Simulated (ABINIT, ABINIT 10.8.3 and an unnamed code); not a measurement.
# CsLiMoO4 (F-43m): one GW calculation in two programs

Wanted: a cross-check of GW on CsLiMoO4 (F-43m) between programs and kinds of potentials.

Method: LDA and many-body steps on it, plane waves, in ABINIT 10.8.3 and the unnamed code.

Report form: the programs' logs are mostly left out.

### Step 1. Set-up

Symmetry: F-43m, No. 216, cubic system. Conventional cell: a = 8.392 Å, b = 8.392 Å, c = 8.392 Å, α = 90.00°, β = 90.00°, γ = 90.00°. Nearest to Cs lie 12 O at 3.49 Å. Li has 4 O at 1.87 Å nearest. Nearest to Mo lie 4 O at 1.76 Å. Nearest to O lie 1 Mo at 1.76 Å and 1 Li at 1.87 Å and 3 Cs at 3.49 Å. Farther neighbours and most contacts between anions are not listed.

The cell and positions are those that the Materials Project relaxed with its own functionals (PBE, PBE+U or r2SCAN), kept fixed. Spin-orbit coupling is left out unless a step names it.

### Step 2. Empty states on the mesh, 2×2×2 mesh, 291 bands

This step: ABINIT 10.8.3; DFT, LDA, plane waves, norm-conserving pseudopotentials.

The sums over transitions need many empty states on a uniform mesh; this step solves for them.

File run.abi:

```
acell 3*1.0 Angstrom
rprim 
  0.000000000000 4.196030970000 4.196030970000
  4.196030970000 -0.000000000000 4.196030970000
  4.196030970000 4.196030970000 0.000000000000
ntypat 4
znucl 55 3 42 8
natom 7
typat 1 2 3 4 4 4 4
xred 
  0.750000000000 0.750000000000 0.750000000000
  0.500000000000 0.500000000000 0.500000000000
  0.250000000000 0.250000000000 0.250000000000
  0.886367480000 0.371210840000 0.371210840000
  0.371210840000 0.371210840000 0.886367480000
  0.371210840000 0.886367480000 0.371210840000
  0.371210840000 0.371210840000 0.371210840000
pp_dirpath "pseudos"
pseudos "Cs.upf, Li.upf, Mo.upf, O.upf"
ecut 36
ngkpt 2 2 2
nshiftk 1
shiftk 0 0 0
kptopt 1
chksymbreak 0
iscf -2
irdden 1
istwfk *1
nband 291
nbdbuf 26
tolwfr 1e-09
nstep 60
prtvol 0
indata_prefix "in"
outdata_prefix "out"
tmpdata_prefix "tmp"
```

Started as:

```console
$ OMP_NUM_THREADS=1 mpirun -n 4 abinit run.abi > log
```

On 4 MPI ranks of Arm Neoverse V1, shared host.

This step gave:

| Quantity | Value |
| --- | --- |
| gap | 4.433 eV |
| k of the valence top | 0.5, 0, 0 |
| k of the conduction bottom | 0.5, 0.5, 0 |
| least direct gap | 4.493 eV |
| k points computed | 3 |
| lowest point of the top converged band, above the valence top | 74.3421 eV |

On this mesh the gap is 4.433 eV.

The density comes from a self-consistent run that is not shown.

### Step 3. Screening, 2×2×2 mesh, 122 bands, screening to 114.3 eV

The RPA dielectric matrix is built and inverted for each q.

This step: RPA screening on LDA, plane waves, norm-conserving pseudopotentials.

run.abi: that of step 2 with these lines changed.

```diff
@@ -25,10 +25,11 @@
 chksymbreak 0
-iscf -2
-irdden 1
 istwfk *1
-nband 291
-nbdbuf 26
-tolwfr 1e-09
-nstep 60
-prtvol 0
+occopt 1
+irdwfk 1
+optdriver 3
+nband 122
+ecuteps 4.2
+inclvkb 2
+awtr 1
+symchi 1
 indata_prefix "in"
```

This step gave:

```
ε∞ with local fields, on this mesh, along the program's q direction : 2.483
the same without local fields                                       : 3.316
plasma frequency                                                    : 21.60 eV
plane waves in the screening matrix                                 : 411
```

Local fields lower ε∞ by 25 %. On a Γ-centred mesh this coarse the value itself is usually too large, while a short band sum pulls it down.

### Step 4. ABINIT, norm-conserving, Godby-Needs plasmon pole

The self-energy is evaluated for the states that the input lists, and the levels follow from it, in one-shot runs by the linearised quasiparticle equation.

This step: G0W0 on LDA, plane waves, norm-conserving pseudopotentials.

run.abi: that of step 3 with these lines changed.

```diff
@@ -28,8 +28,19 @@
 irdwfk 1
-optdriver 3
+optdriver 4
 nband 122
+gwcalctyp 0
+ecutsigx 36
+symsigma 1
+nkptgw 3
+kptgw 
+  0.5000000000 0.0000000000 0.0000000000
+  0.5000000000 0.5000000000 0.0000000000
+  0.0000000000 0.0000000000 0.0000000000
+bdgw 
+  23 27
+  24 27
+  23 28
 ecuteps 4.2
-inclvkb 2
-awtr 1
-symchi 1
+irdscr 1
+ppmodel 1
 indata_prefix "in"
```

Hardware: 4 MPI ranks.

This step gave:

```
G0W0 gap on the points computed              : 6.157 eV
starting gap on the mesh                     : 4.433 eV
k of the valence top                         : 0.5, 0, 0
k of the conduction bottom                   : 0, 0, 0
Z at the valence top                         : 0.775
Z at the conduction bottom                   : 0.881
least direct G0W0 gap on the computed points : 6.162 eV
```

The gap on the mesh goes from 4.43 eV to 6.16 eV, a correction of +1.72 eV.

### Step 5. Screening, 2×2×2 mesh, 122 bands, screening to 114.3 eV

This step: RPA screening on LDA, plane waves, norm-conserving pseudopotentials.

run.abi: that of step 4 with these lines changed.

```diff
@@ -28,19 +28,14 @@
 irdwfk 1
-optdriver 4
+optdriver 3
 nband 122
-gwcalctyp 0
-ecutsigx 36
-symsigma 1
-nkptgw 3
-kptgw 
-  0.5000000000 0.0000000000 0.0000000000
-  0.5000000000 0.5000000000 0.0000000000
-  0.0000000000 0.0000000000 0.0000000000
-bdgw 
-  23 27
-  24 27
-  23 28
 ecuteps 4.2
-irdscr 1
-ppmodel 1
+inclvkb 2
+awtr 1
+symchi 1
+gwcalctyp 2
+nfreqre 16
+freqremax 40 eV
+nfreqim 8
+spmeth 1
+nomegasf 120
 indata_prefix "in"
```

This step gave:

| Quantity | Value |
| --- | --- |
| ε∞ with local fields, on this mesh, along the program's q direction | 2.487 |
| the same without local fields | 3.326 |
| plasma frequency | 21.60 eV |
| plane waves in the screening matrix | 411 |

### Step 6. ABINIT, norm-conserving, contour deformation

This step: G0W0 on LDA, plane waves, norm-conserving pseudopotentials.

run.abi: that of step 5 with these lines changed.

```diff
@@ -28,14 +28,18 @@
 irdwfk 1
-optdriver 3
+optdriver 4
 nband 122
+gwcalctyp 2
+ecutsigx 36
+symsigma 1
+nkptgw 3
+kptgw 
+  0.5000000000 0.0000000000 0.0000000000
+  0.5000000000 0.5000000000 0.0000000000
+  0.0000000000 0.0000000000 0.0000000000
+bdgw 
+  23 27
+  24 27
+  23 28
 ecuteps 4.2
-inclvkb 2
-awtr 1
-symchi 1
-gwcalctyp 2
-nfreqre 16
-freqremax 40 eV
-nfreqim 8
-spmeth 1
-nomegasf 120
+irdscr 1
 indata_prefix "in"
```

Hardware: 4 MPI ranks.

This step gave:

```
G0W0 gap on the points computed              : 6.175 eV
starting gap on the mesh                     : 4.433 eV
k of the valence top                         : 0.5, 0, 0
k of the conduction bottom                   : 0, 0, 0
Z at the valence top                         : 0.754
Z at the conduction bottom                   : 0.871
least direct G0W0 gap on the computed points : 6.18 eV
```

Against G0W0 in ABINIT (2×2×2 mesh, 122 bands, screening to 114.3 eV, Godby-Needs plasmon pole), the gap moves by +0.018 eV.

### Step 7. The unnamed code, norm-conserving, Godby-Needs plasmon pole

This step: unnamed code; G0W0 on LDA, plane waves, norm-conserving pseudopotentials.

G0W0 replaces the xc potential by the self-energy, built once from these orbitals. Only a window of levels is corrected, while the sums run over the empty bands that the input names.

File input.yaml:

```yaml
crystal:
  lattice:
    - [0.0, 4.19603097, 4.19603097]
    - [4.19603097, 0.0, 4.19603097]
    - [4.19603097, 4.19603097, 0.0]
  atoms:
    - { symbol: Cs, position: [0.75, 0.75, 0.75] }
    - { symbol: Li, position: [0.5, 0.5, 0.5] }
    - { symbol: Mo, position: [0.25, 0.25, 0.25] }
    - { symbol: O, position: [0.88636748, 0.37121084, 0.37121084] }
    - { symbol: O, position: [0.37121084, 0.37121084, 0.88636748] }
    - { symbol: O, position: [0.37121084, 0.88636748, 0.37121084] }
    - { symbol: O, position: [0.37121084, 0.37121084, 0.37121084] }
kpoints:
  mp_grid: { grid: [2, 2, 2] }
hamiltonian:
  xc: lda
  pseudopotentials: { kind: nc, accuracy: standard }
scf:
  occupations: { method: fixed }
gw:
  n_empty_bands: 97
  ecut_chi: 114.29
  qp_bands: [v2, c2]
  qp_kpoints: [[0.5, 0.0, 0.0], [0.5, 0.5, 0.0], [0.0, 0.0, 0.0]]
  screening: { model: godby_needs }
  pair_densities: pseudo
  plasmon_pole_fit_frequency: 21.6008
basis:
  ecutwfc: 979.61
```

Started as:

```console
$ dft run input.yaml --threads 4 --pin off --max-ram 7372MiB --backend cpu --events-out ev --progress --plain --runs-dir out
```

The job ended after 11 s (4 threads; peak memory 0.75 GiB).

Numbers from this step:

```yaml
g0w0_gap_on_the_points_computed: 6.320 eV
starting_gap_on_the_mesh: 4.433 eV
z_at_the_valence_top: 0.7665
z_at_the_conduction_bottom: 0.8739
k_of_the_valence_top: 0, 0, -0.5
k_of_the_conduction_bottom: 0, 0, 0
gap_by_the_linearised_equation: 6.330 eV
```

Against G0W0 in ABINIT (2×2×2 mesh, 122 bands, screening to 114.3 eV, Godby-Needs plasmon pole), the gap moves by +0.163 eV.

### Step 8. The unnamed code, PAW, contour deformation

This step: G0W0 on LDA, plane waves, PAW.

input.yaml: that of step 7 with these lines changed.

```diff
@@ -17,3 +17,2 @@
   xc: lda
-  pseudopotentials: { kind: nc, accuracy: standard }
 scf:
@@ -25,6 +24,2 @@
   qp_kpoints: [[0.5, 0.0, 0.0], [0.5, 0.5, 0.0], [0.0, 0.0, 0.0]]
-  screening: { model: godby_needs }
-  pair_densities: pseudo
-  plasmon_pole_fit_frequency: 21.6008
-basis:
-  ecutwfc: 979.61
+  screening: { model: contour_deformation }
```

Elapsed: 4.9 s, on 4 threads; peak memory 0.47 GiB; 15 s of CPU time.

This step gave:

```yaml
g0w0_gap_on_the_points_computed: 6.158 eV
starting_gap_on_the_mesh: 4.436 eV
z_at_the_valence_top: 0.7477
z_at_the_conduction_bottom: 0.8645
k_of_the_valence_top: 0, 0, -0.5
k_of_the_conduction_bottom: 0, 0, 0
gap_by_the_linearised_equation: 6.174 eV
```

Against G0W0 in ABINIT (2×2×2 mesh, 122 bands, screening to 114.3 eV, contour deformation), the gap moves by −0.017 eV.

### Step 9. The unnamed code, norm-conserving, contour deformation

This step: G0W0 on LDA, plane waves, norm-conserving pseudopotentials.

input.yaml: that of step 8 with these lines changed.

```diff
@@ -17,2 +17,3 @@
   xc: lda
+  pseudopotentials: { kind: nc, accuracy: standard }
 scf:
@@ -25 +26,4 @@
   screening: { model: contour_deformation }
+  pair_densities: pseudo
+basis:
+  ecutwfc: 979.61
```

Elapsed: 7.2 s, on 4 threads; peak memory 0.75 GiB; 26 s of CPU time.

Numbers from this step:

* G0W0 gap on the points computed: 6.319 eV
* starting gap on the mesh: 4.433 eV
* k of the valence top: 0, 0, -0.5
* k of the conduction bottom: 0, 0, 0
* gap by the linearised equation: 6.338 eV

Against G0W0 in ABINIT (2×2×2 mesh, 122 bands, screening to 114.3 eV, contour deformation), the gap moves by +0.144 eV.

### Step 10. The runs together

Times are wall times on the hardware named with each run, good to a factor of about two.

| run | mesh | bands | screening cutoff (eV) | DFT gap (eV) | gap on the mesh (eV) | direct (eV) | ε∞ used | time |
| --- | --- | --- | --- | --- | --- | --- | --- | --- |
| ABINIT, norm-conserving, Godby-Needs plasmon pole | 2×2×2 | 122 | 114.3 | 4.433 | 6.157 | 6.162 | 2.48 | - |
| ABINIT, norm-conserving, contour deformation | 2×2×2 | 122 | 114.3 | 4.433 | 6.175 | 6.180 | 2.49 | - |
| unnamed code, norm-conserving, Godby-Needs plasmon pole | 2×2×2 | 122 | 114.29 | 4.433 | 6.320 | - | 2.48 | 11 s |
| unnamed code, PAW, contour deformation | 2×2×2 | 122 | 114.29 | 4.436 | 6.158 | - | 2.49 | 4.9 s |
| unnamed code, norm-conserving, contour deformation | 2×2×2 | 122 | 114.29 | 4.433 | 6.319 | - | 2.48 | 7.2 s |

### Step 11. Results

```json
{
 "ABINIT, norm-conserving, Godby-Needs plasmon pole": "6.157 eV",
 "ABINIT, norm-conserving, contour deformation": "6.175 eV",
 "unnamed code, norm-conserving, Godby-Needs plasmon pole": "6.320 eV",
 "unnamed code, PAW, contour deformation": "6.158 eV",
 "unnamed code, norm-conserving, contour deformation": "6.319 eV",
 "known limits": "not at the basis limit; no spin-orbit coupling; coarse k mesh"
}
```

What this shows: unnamed code, norm-conserving, Godby-Needs plasmon pole lies +0.163 eV from ABINIT, norm-conserving, Godby-Needs plasmon pole; the starts differ by +0.0003 eV and the shifts by +0.162 eV. The unnamed code solves the quasiparticle equation for its root while ABINIT linearises it; linearised, the unnamed code gives 6.330 eV, +0.173 eV from ABINIT. The unnamed code, PAW, contour deformation lies −0.017 eV from ABINIT, norm-conserving, contour deformation; the starts differ by +0.003 eV and the shifts by −0.020 eV. The unnamed code solves the quasiparticle equation for its root while ABINIT linearises it; linearised, the unnamed code gives 6.174 eV, −0.001 eV from ABINIT. The unnamed code, norm-conserving, contour deformation lies +0.144 eV from ABINIT, norm-conserving, contour deformation; the starts differ by +0.0003 eV and the shifts by +0.144 eV. The unnamed code solves the quasiparticle equation for its root while ABINIT linearises it; linearised, the unnamed code gives 6.338 eV, +0.163 eV from ABINIT. Rows with PAW differ in potentials and in the treatment of core-valence exchange; only pairs with norm-conserving files and the same frequency model test the programs themselves. The unnamed code builds its density on the GW mesh itself and its time holds the whole chain; ABINIT read a density from a denser mesh. Bands and cutoff are finite, so the gap is not at the basis limit. The miss can reach some tenths of an eV and take either sign; the mesh is an error of its own. The 2×2×2 mesh is coarse for this cell (its supercell is 12 Å along the shortest edge). The RPA ε∞ on it, from the LDA start, is 2.48; such meshes misread the long-range screening, most where the gap is narrow. The many-body steps are scalar-relativistic: spin-orbit coupling is not in them.

[Paths, hosts, dates, memory and timing lines, banners, echoed tables and standing remarks are left out of the program output.]

[Logs are printed without paths, hosts, clocks, repeated set-up lines and the standing remarks that a program may print on its own settings, such as how far it seeks lower states.]

[Runs of the session that timed out or met a known fault of the program may be left out.]

[Hosts, paths, dates, database ids (printed as entryN), source tags and the programs' standing remarks are cut or masked in the printed files.]

[G0W0 gaps are taken among the corrected bands and points alone; a level outside them can change the order at an edge.]

[Where the unnamed code stands beside ABINIT at settings called matched, ABINIT's density can come from a denser mesh and the files from another edition; pairs whose starting gaps differed by over 0.03 eV were left out, so agreement reads better than it is.]
